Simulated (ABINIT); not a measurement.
# MgO (P6_3mc): a self-consistent loop beyond G0W0, cycle by cycle, part 2 of 4

Wanted: G0W0 and self-consistent gaps of MgO (P6_3mc), with the cost of the cycles.

ABINIT 10.8.3; LDA and many-body steps on it, plane waves. Known limits of the many-body steps: not at the basis limit; coarse k mesh.

So far. Step 4 (G0W0): The gap on the mesh goes from 3.38 eV to 5.68 eV, a correction of +2.30 eV. Step 5 (QSGW, cycle 1): Against G0W0 in ABINIT (3×3×2 mesh, 156 bands, screening to 225.9 eV, Godby-Needs plasmon pole), the gap moves by +0.494 eV.

## 6. Screening, 3×3×2 mesh, 156 bands, screening to 225.9 eV

This step: RPA screening on LDA, plane waves, norm-conserving pseudopotentials.

Contents of run.abi:

```
acell 3*1.0 Angstrom
rprim 
  3.307786986490 0.000000000027 0.000000000000
  -1.653893493269 2.864627560595 0.000000000000
  0.000000000000 0.000000000000 4.982881670000
ntypat 2
znucl 12 8
natom 4
typat 1 1 2 2
xred 
  0.333333333333 0.666666666667 0.002159740000
  0.666666666667 0.333333333333 0.502159740000
  0.333333333333 0.666666666667 0.402440260000
  0.666666666667 0.333333333333 0.902440260000
pp_dirpath "pseudos"
pseudos "Mg.upf, O.upf"
ecut 38
ngkpt 3 3 2
nshiftk 1
shiftk 0 0 0
kptopt 1
chksymbreak 0
istwfk *1
occopt 1
irdwfk 1
optdriver 3
nband 156
ecuteps 8.3
inclvkb 2
awtr 1
symchi 1
gwcalctyp 28
mbpt_sciss 3.140 eV
nqptdm 1
qptdm 
  0 0 0
indata_prefix "in"
outdata_prefix "out"
tmpdata_prefix "tmp"
```

Command:

```
$ OMP_NUM_THREADS=1 mpirun -n 4 abinit run.abi > log
```

Output:

```text
.Version 10.8.3 of ABINIT. v10.8.2 released Aug 2026.

 Symmetries : space group P6_3 m c (#186); Bravais hP (primitive hexag.)
[... echo of the input left out ...]
== DATASET  1 ==================================================================
-   mpi_nproc: 4, omp_nthreads: 1 (-1 if OMP is not activated)

--- !DatasetInfo
iteration_state: {dtset: 1, }
dimensions: {natom: 4, nkpt: 6, mband: 156, nsppol: 1, nspinor: 1, nspden: 1, mpw: 3588, }
cutoff_energies: {ecut:  38.0, pawecutdg:  -1.0, }
electrons: {nelect:   3.20000000E+01, charge:   0.00000000E+00, occopt:   1.00000000E+00, tsmear:   1.00000000E-02, }

 SCREENING: Calculation of the susceptibility and dielectric matrices

 Based on a program developped by R.W. Godby, V. Olevano, G. Onida, and L. Reining.
 Incorporated in ABINIT by V. Olevano, G.-M. Rignanese, and M. Torrent.
.Using double precision arithmetic ; gwpc =  8

[... cell and pseudopotentials left out ...]
--------------------------------------------------------------------------------

 ==== K-mesh for the wavefunctions ====
 Number of points in the irreducible wedge :     6
[... list of points left out ...]
 Together with 12 symmetry operations and time-reversal symmetry
 yields    18 points in the full Brillouin Zone.

 ==== Q-mesh for the screening function ====
 Number of points in the irreducible wedge :     6
[... list of points left out ...]
 Together with 12 symmetry operations and time-reversal symmetry
 yields    18 points in the full Brillouin Zone.

 setmesh: FFT mesh size selected  =    24x   24x   40
          total number of points  =        23040

 vcoul_init : cutoff-mode = AUXILIARY_FUNCTION
 q-points for optical limit:   1
     1)      0.000010    0.000020    0.000030

 Dielectric matrix will be calculated only for some
 selected q points provided by the user through the input variables
 nqptdm and qptdm

- screening: taking advantage of time-reversal symmetry
- Maximum band index for partially occupied states nbvw = 16
- Remaining bands to be divided among processors   nbcw = 140
- Number of bands treated by each node ~35

 rdqps: reading QP wavefunctions of the previous step
        looking for file in_QPS
 file not found, 1st iteration initialized with KS eigenelements

 screening : performing a first self-consistency
 update of the energies in W by a scissor operator
 applying a scissor operator of [eV] :   3.140

 Number of electrons calculated from density =   32.0000; Expected =   32.0000
 average of density, n =  0.100431
 r_s =    1.3346
 omega_plasma =   30.5696 [eV]

 calculating chi0 at frequencies [eV] :
  1    0.000000E+00    0.000000E+00
  2    0.000000E+00    3.056956E+01

--------------------------------------------------------------------------------
  q-point number  1        q = ( 0.000000, 0.000000, 0.000000) [r.l.u.]
--------------------------------------------------------------------------------
[... chi0 elements left out ...]
 For q-point:  0.000010 0.000020 0.000030
  dielectric constant =   2.5911
  dielectric constant without local fields =   2.7605

  Average fulfillment of the sum rule on Im[epsilon] for q-point    1 :     70.20  [%]
[... wings left out ...]
== END DATASET(S) ==============================================================
================================================================================

 -outvars: echo values of variables after computation  --------
           etotal      0.0000000000E+00
            nband         156
             nkpt           6
          spgroup         186
 [... the other variables as echoed above ...]

 Calculation completed.
```

Elapsed: 9.5 s, on 4 MPI ranks of Arm Neoverse V1, shared host; peak memory 0.81 GiB; 38 s of CPU time.

Numbers from this step:

| Item | Value |
| --- | --- |
| ε∞ with local fields, on this mesh, along the program's q direction | 2.591 |
| the same without local fields | 2.760 |
| plasma frequency | 30.57 eV |
| plane waves in the screening matrix | 367 |

This screening uses the functional's bands under a rigid shift, the mean opening of the cycle before.

## 7. Screening, 3×3×2 mesh, 156 bands, screening to 225.9 eV

This step: RPA screening on LDA from quasiparticle energies and orbitals, plane waves, norm-conserving pseudopotentials.

Changes to run.abi since step 6:

```diff
@@ -31,7 +31,11 @@
 symchi 1
+irdqps 1
 gwcalctyp 28
-mbpt_sciss 3.140 eV
-nqptdm 1
+nqptdm 5
 qptdm 
-  0 0 0
+  0.3333333333 0.0000000000 0.0000000000
+  0.3333333333 0.3333333333 0.0000000000
+  0.0000000000 0.0000000000 0.5000000000
+  0.3333333333 0.0000000000 0.5000000000
+  0.3333333333 0.3333333333 0.5000000000
 indata_prefix "in"
```

Contents of mrgscr.stdin:

```
2
merged
q0_SCR
out_SCR
1
```

Command:

```
$ OMP_NUM_THREADS=1 mpirun -n 4 abinit run.abi > log; mrgscr < mrgscr.stdin
```

Output:

```text
.Version 10.8.3 of ABINIT. v10.8.2 released Aug 2026.

 Symmetries : space group P6_3 m c (#186); Bravais hP (primitive hexag.)
[... echo of the input left out ...]
== DATASET  1 ==================================================================
-   mpi_nproc: 4, omp_nthreads: 1 (-1 if OMP is not activated)

--- !DatasetInfo
iteration_state: {dtset: 1, }
dimensions: {natom: 4, nkpt: 6, mband: 156, nsppol: 1, nspinor: 1, nspden: 1, mpw: 3588, }
cutoff_energies: {ecut:  38.0, pawecutdg:  -1.0, }
[...]
q-point number  1        q = ( 0.333333, 0.000000, 0.000000) [r.l.u.]
--------------------------------------------------------------------------------
[... chi0 elements left out ...]
  Average fulfillment of the sum rule on Im[epsilon] for q-point    2 :     75.21  [%]

--------------------------------------------------------------------------------
  q-point number  2        q = ( 0.333333, 0.333333, 0.000000) [r.l.u.]
--------------------------------------------------------------------------------
[... chi0 elements left out ...]
  Average fulfillment of the sum rule on Im[epsilon] for q-point    3 :     72.41  [%]

 [... 3 further q-points ...]
```

Elapsed: 23 s, on 4 MPI ranks; peak memory 0.76 GiB.

Numbers from this step:

* plasma frequency: 30.57 eV
* plane waves in the screening matrix: 367

This screening reads the quasiparticle levels of the cycle before.

## 8. QSGW, cycle 2

The corrected levels of the last cycle go back in.

This step: QSGW on LDA, plane waves, norm-conserving pseudopotentials.

Changes to run.abi since step 7:

```diff
@@ -25,12 +25,10 @@
 irdwfk 1
-optdriver 3
+optdriver 4
 nband 156
-ecuteps 8.3
-inclvkb 2
-awtr 1
-symchi 1
-irdqps 1
 gwcalctyp 28
-nqptdm 5
-qptdm 
+ecutsigx 38
+symsigma 0
+nkptgw 6
+kptgw 
+  0.0000000000 0.0000000000 0.0000000000
   0.3333333333 0.0000000000 0.0000000000
@@ -40,2 +38,14 @@
   0.3333333333 0.3333333333 0.5000000000
+bdgw 
+  11 34
+  11 34
+  11 34
+  11 34
+  11 34
+  11 34
+ecuteps 8.3
+irdscr 1
+ppmodel 1
+irdqps 1
+rhoqpmix 0.3
 indata_prefix "in"
```

Command:

```
$ OMP_NUM_THREADS=1 mpirun -n 4 abinit run.abi > log
```

Output:

```text
.Version 10.8.3 of ABINIT. v10.8.2 released Aug 2026.

 Symmetries : space group P6_3 m c (#186); Bravais hP (primitive hexag.)
[... echo of the input left out ...]
== DATASET  1 ==================================================================
-   mpi_nproc: 4, omp_nthreads: 1 (-1 if OMP is not activated)

--- !DatasetInfo
iteration_state: {dtset: 1, }
dimensions: {natom: 4, nkpt: 6, mband: 156, nsppol: 1, nspinor: 1, nspden: 1, mpw: 3588, }
cutoff_energies: {ecut:  38.0, pawecutdg:  -1.0, }
[...]
.  kptgw no:  4; Maximum DeltaE = (   0.346   0.000) for band index: 19
.  kptgw no:  5; Maximum DeltaE = (   0.286  -0.000) for band index: 19
.  kptgw no:  6; Maximum DeltaE = (   0.283   0.000) for band index: 21

== END DATASET(S) ==============================================================
================================================================================

 -outvars: echo values of variables after computation  --------
           etotal      0.0000000000E+00
            nband         156
             nkpt           6
          spgroup         186
 [... the other variables as echoed above ...]

 Calculation completed.
```

The job ended after 4.1 min (4 MPI ranks; peak memory 1.2 GiB).

Numbers from this step:

```
quasiparticle gap on the mesh                         : 6.848 eV
gap of the density functional on the mesh             : 3.379 eV
k of the valence top                                  : 0, 0, 0
k of the conduction bottom                            : 0, 0, 0
least direct quasiparticle gap on the computed points : 6.848 eV
```

Against the cycle before, the gap moves by +0.675 eV.

## 9. Screening, 3×3×2 mesh, 156 bands, screening to 225.9 eV

This step: RPA screening on LDA, plane waves, norm-conserving pseudopotentials.

Contents of run.abi:

```
acell 3*1.0 Angstrom
rprim 
  3.307786986490 0.000000000027 0.000000000000
  -1.653893493269 2.864627560595 0.000000000000
  0.000000000000 0.000000000000 4.982881670000
ntypat 2
znucl 12 8
natom 4
typat 1 1 2 2
xred 
  0.333333333333 0.666666666667 0.002159740000
  0.666666666667 0.333333333333 0.502159740000
  0.333333333333 0.666666666667 0.402440260000
  0.666666666667 0.333333333333 0.902440260000
pp_dirpath "pseudos"
pseudos "Mg.upf, O.upf"
ecut 38
ngkpt 3 3 2
nshiftk 1
shiftk 0 0 0
kptopt 1
chksymbreak 0
istwfk *1
occopt 1
irdwfk 1
optdriver 3
nband 156
ecuteps 8.3
inclvkb 2
awtr 1
symchi 1
gwcalctyp 28
mbpt_sciss 3.817 eV
nqptdm 1
qptdm 
  0 0 0
indata_prefix "in"
outdata_prefix "out"
tmpdata_prefix "tmp"
```

Output:

```text
.Version 10.8.3 of ABINIT. v10.8.2 released Aug 2026.

 Symmetries : space group P6_3 m c (#186); Bravais hP (primitive hexag.)
[... echo of the input left out ...]
== DATASET  1 ==================================================================
-   mpi_nproc: 4, omp_nthreads: 1 (-1 if OMP is not activated)

--- !DatasetInfo
iteration_state: {dtset: 1, }
dimensions: {natom: 4, nkpt: 6, mband: 156, nsppol: 1, nspinor: 1, nspden: 1, mpw: 3588, }
cutoff_energies: {ecut:  38.0, pawecutdg:  -1.0, }
[...]
[... chi0 elements left out ...]
 For q-point:  0.000010 0.000020 0.000030
  dielectric constant =   2.5121
  dielectric constant without local fields =   2.6699

  Average fulfillment of the sum rule on Im[epsilon] for q-point    1 :     71.13  [%]
[... wings left out ...]
== END DATASET(S) ==============================================================
================================================================================

 -outvars: echo values of variables after computation  --------
           etotal      0.0000000000E+00
            nband         156
             nkpt           6
          spgroup         186
 [... the other variables as echoed above ...]

 Calculation completed.
```

Run time: 9.1 s. Hardware: 4 MPI ranks; peak memory 0.65 GiB.

Numbers from this step:

| Property | Result |
| --- | --- |
| ε∞ with local fields, on this mesh, along the program's q direction | 2.512 |
| the same without local fields | 2.670 |
| plasma frequency | 30.57 eV |
| plane waves in the screening matrix | 367 |

This screening uses the functional's bands under a rigid shift, the mean opening of the cycle before.

## 10. Screening, 3×3×2 mesh, 156 bands, screening to 225.9 eV

This step: RPA screening on LDA from quasiparticle energies and orbitals, plane waves, norm-conserving pseudopotentials.

Changes to run.abi since step 9:

```diff
@@ -31,7 +31,11 @@
 symchi 1
+irdqps 1
 gwcalctyp 28
-mbpt_sciss 3.817 eV
-nqptdm 1
+nqptdm 5
 qptdm 
-  0 0 0
+  0.3333333333 0.0000000000 0.0000000000
+  0.3333333333 0.3333333333 0.0000000000
+  0.0000000000 0.0000000000 0.5000000000
+  0.3333333333 0.0000000000 0.5000000000
+  0.3333333333 0.3333333333 0.5000000000
 indata_prefix "in"
```

mrgscr.stdin is that of step 7.

Command:

```
$ OMP_NUM_THREADS=1 mpirun -n 4 abinit run.abi > log; mrgscr < mrgscr.stdin
```

Output:

```text
.Version 10.8.3 of ABINIT. v10.8.2 released Aug 2026.

 Symmetries : space group P6_3 m c (#186); Bravais hP (primitive hexag.)
[... echo of the input left out ...]
== DATASET  1 ==================================================================
-   mpi_nproc: 4, omp_nthreads: 1 (-1 if OMP is not activated)

--- !DatasetInfo
iteration_state: {dtset: 1, }
dimensions: {natom: 4, nkpt: 6, mband: 156, nsppol: 1, nspinor: 1, nspden: 1, mpw: 3588, }
cutoff_energies: {ecut:  38.0, pawecutdg:  -1.0, }
[...]
q-point number  1        q = ( 0.333333, 0.000000, 0.000000) [r.l.u.]
--------------------------------------------------------------------------------
[... chi0 elements left out ...]
  Average fulfillment of the sum rule on Im[epsilon] for q-point    2 :     75.76  [%]

--------------------------------------------------------------------------------
  q-point number  2        q = ( 0.333333, 0.333333, 0.000000) [r.l.u.]
--------------------------------------------------------------------------------
[... chi0 elements left out ...]
  Average fulfillment of the sum rule on Im[epsilon] for q-point    3 :     72.88  [%]

 [... 3 further q-points ...]
```

Run time: 26 s. Hardware: 4 MPI ranks; peak memory 0.76 GiB.

This step gave:

| Item | Value |
| --- | --- |
| plasma frequency | 30.57 eV |
| plane waves in the screening matrix | 367 |

This screening reads the quasiparticle levels of the cycle before.

## 11. QSGW, cycle 3

This step: QSGW on LDA, plane waves, norm-conserving pseudopotentials.

Changes to run.abi since step 10:

```diff
@@ -25,12 +25,10 @@
 irdwfk 1
-optdriver 3
+optdriver 4
 nband 156
-ecuteps 8.3
-inclvkb 2
-awtr 1
-symchi 1
-irdqps 1
 gwcalctyp 28
-nqptdm 5
-qptdm 
+ecutsigx 38
+symsigma 0
+nkptgw 6
+kptgw 
+  0.0000000000 0.0000000000 0.0000000000
   0.3333333333 0.0000000000 0.0000000000
@@ -40,2 +38,14 @@
   0.3333333333 0.3333333333 0.5000000000
+bdgw 
+  11 34
+  11 34
+  11 34
+  11 34
+  11 34
+  11 34
+ecuteps 8.3
+irdscr 1
+ppmodel 1
+irdqps 1
+rhoqpmix 0.3
 indata_prefix "in"
```

Command:

```
$ OMP_NUM_THREADS=1 mpirun -n 4 abinit run.abi > log
```

Output:

```text
.Version 10.8.3 of ABINIT. v10.8.2 released Aug 2026.

 Symmetries : space group P6_3 m c (#186); Bravais hP (primitive hexag.)
[... echo of the input left out ...]
== DATASET  1 ==================================================================
-   mpi_nproc: 4, omp_nthreads: 1 (-1 if OMP is not activated)

--- !DatasetInfo
iteration_state: {dtset: 1, }
dimensions: {natom: 4, nkpt: 6, mband: 156, nsppol: 1, nspinor: 1, nspden: 1, mpw: 3588, }
cutoff_energies: {ecut:  38.0, pawecutdg:  -1.0, }
[...]
.  kptgw no:  4; Maximum DeltaE = (   0.123  -0.000) for band index: 21
.  kptgw no:  5; Maximum DeltaE = (   0.117   0.000) for band index: 19
.  kptgw no:  6; Maximum DeltaE = (   0.111  -0.011) for band index: 23

== END DATASET(S) ==============================================================
================================================================================

 -outvars: echo values of variables after computation  --------
           etotal      0.0000000000E+00
            nband         156
             nkpt           6
          spgroup         186
 [... the other variables as echoed above ...]

 Calculation completed.
```

Elapsed: 4.1 min, on 4 MPI ranks; peak memory 1.2 GiB; 16 min of CPU time.

Numbers from this step:

| Property | Result |
| --- | --- |
| quasiparticle gap on the mesh | 7.100 eV |
| gap of the density functional on the mesh | 3.379 eV |
| k of the valence top | 0, 0, 0 |
| k of the conduction bottom | 0, 0, 0 |
| least direct quasiparticle gap on the computed points | 7.100 eV |

Against the cycle before, the gap moves by +0.252 eV.

## 12. Screening, 3×3×2 mesh, 156 bands, screening to 225.9 eV

This step: RPA screening on LDA, plane waves, norm-conserving pseudopotentials.

Contents of run.abi:

```
acell 3*1.0 Angstrom
rprim 
  3.307786986490 0.000000000027 0.000000000000
  -1.653893493269 2.864627560595 0.000000000000
  0.000000000000 0.000000000000 4.982881670000
ntypat 2
znucl 12 8
natom 4
typat 1 1 2 2
xred 
  0.333333333333 0.666666666667 0.002159740000
  0.666666666667 0.333333333333 0.502159740000
  0.333333333333 0.666666666667 0.402440260000
  0.666666666667 0.333333333333 0.902440260000
pp_dirpath "pseudos"
pseudos "Mg.upf, O.upf"
ecut 38
ngkpt 3 3 2
nshiftk 1
shiftk 0 0 0
kptopt 1
chksymbreak 0
istwfk *1
occopt 1
irdwfk 1
optdriver 3
nband 156
ecuteps 8.3
inclvkb 2
awtr 1
symchi 1
gwcalctyp 28
mbpt_sciss 4.051 eV
nqptdm 1
qptdm 
  0 0 0
indata_prefix "in"
outdata_prefix "out"
tmpdata_prefix "tmp"
```

Output:

```text
.Version 10.8.3 of ABINIT. v10.8.2 released Aug 2026.

 Symmetries : space group P6_3 m c (#186); Bravais hP (primitive hexag.)
[... echo of the input left out ...]
== DATASET  1 ==================================================================
-   mpi_nproc: 4, omp_nthreads: 1 (-1 if OMP is not activated)

--- !DatasetInfo
iteration_state: {dtset: 1, }
dimensions: {natom: 4, nkpt: 6, mband: 156, nsppol: 1, nspinor: 1, nspden: 1, mpw: 3588, }
cutoff_energies: {ecut:  38.0, pawecutdg:  -1.0, }
[...]
[... chi0 elements left out ...]
 For q-point:  0.000010 0.000020 0.000030
  dielectric constant =   2.4869
  dielectric constant without local fields =   2.6410

  Average fulfillment of the sum rule on Im[epsilon] for q-point    1 :     71.45  [%]
[... wings left out ...]
== END DATASET(S) ==============================================================
================================================================================

 -outvars: echo values of variables after computation  --------
           etotal      0.0000000000E+00
            nband         156
             nkpt           6
          spgroup         186
 [... the other variables as echoed above ...]

 Calculation completed.
```

Elapsed: 8.8 s, on 4 MPI ranks; peak memory 0.67 GiB; 35 s of CPU time.

Numbers from this step:

```
ε∞ with local fields, on this mesh, along the program's q direction : 2.487
the same without local fields                                       : 2.641
plasma frequency                                                    : 30.57 eV
plane waves in the screening matrix                                 : 367
```

This screening uses the functional's bands under a rigid shift, the mean opening of the cycle before.

## 13. Screening, 3×3×2 mesh, 156 bands, screening to 225.9 eV

This step: RPA screening on LDA from quasiparticle energies and orbitals, plane waves, norm-conserving pseudopotentials.

Changes to run.abi since step 12:

```diff
@@ -31,7 +31,11 @@
 symchi 1
+irdqps 1
 gwcalctyp 28
-mbpt_sciss 4.051 eV
-nqptdm 1
+nqptdm 5
 qptdm 
-  0 0 0
+  0.3333333333 0.0000000000 0.0000000000
+  0.3333333333 0.3333333333 0.0000000000
+  0.0000000000 0.0000000000 0.5000000000
+  0.3333333333 0.0000000000 0.5000000000
+  0.3333333333 0.3333333333 0.5000000000
 indata_prefix "in"
```

mrgscr.stdin is that of step 10.

Command:

```
$ OMP_NUM_THREADS=1 mpirun -n 4 abinit run.abi > log; mrgscr < mrgscr.stdin
```

Output:

```text
.Version 10.8.3 of ABINIT. v10.8.2 released Aug 2026.

 Symmetries : space group P6_3 m c (#186); Bravais hP (primitive hexag.)
[... echo of the input left out ...]
== DATASET  1 ==================================================================
-   mpi_nproc: 4, omp_nthreads: 1 (-1 if OMP is not activated)

--- !DatasetInfo
iteration_state: {dtset: 1, }
dimensions: {natom: 4, nkpt: 6, mband: 156, nsppol: 1, nspinor: 1, nspden: 1, mpw: 3588, }
cutoff_energies: {ecut:  38.0, pawecutdg:  -1.0, }
[...]
q-point number  1        q = ( 0.333333, 0.000000, 0.000000) [r.l.u.]
--------------------------------------------------------------------------------
[... chi0 elements left out ...]
  Average fulfillment of the sum rule on Im[epsilon] for q-point    2 :     75.86  [%]

--------------------------------------------------------------------------------
  q-point number  2        q = ( 0.333333, 0.333333, 0.000000) [r.l.u.]
--------------------------------------------------------------------------------
[... chi0 elements left out ...]
  Average fulfillment of the sum rule on Im[epsilon] for q-point    3 :     72.96  [%]

 [... 3 further q-points ...]
```

The job ended after 24 s (4 MPI ranks; peak memory 0.76 GiB; 97 s of CPU time).

This step gave:

- plasma frequency: 30.57 eV
- plane waves in the screening matrix: 367

This screening reads the quasiparticle levels of the cycle before.

(Part 2 of 4 ends here.)

[Paths, hosts, dates, memory and timing lines, banners, echoed tables and standing remarks are left out of the program output.]

[Logs are printed without paths, hosts, clocks, repeated set-up lines and the standing remarks that a program may print on its own settings, such as how far it seeks lower states.]

[Runs of the session that timed out or met a known fault of the program may be left out.]

[Hosts, paths, dates, database ids (printed as entryN), source tags and the programs' standing remarks are cut or masked in the printed files.]

[G0W0 gaps are taken among the corrected bands and points alone; a level outside them can change the order at an edge.]

[Where the unnamed code stands beside ABINIT at settings called matched, ABINIT's density can come from a denser mesh and the files from another edition; pairs whose starting gaps differed by over 0.03 eV were left out, so agreement reads better than it is.]
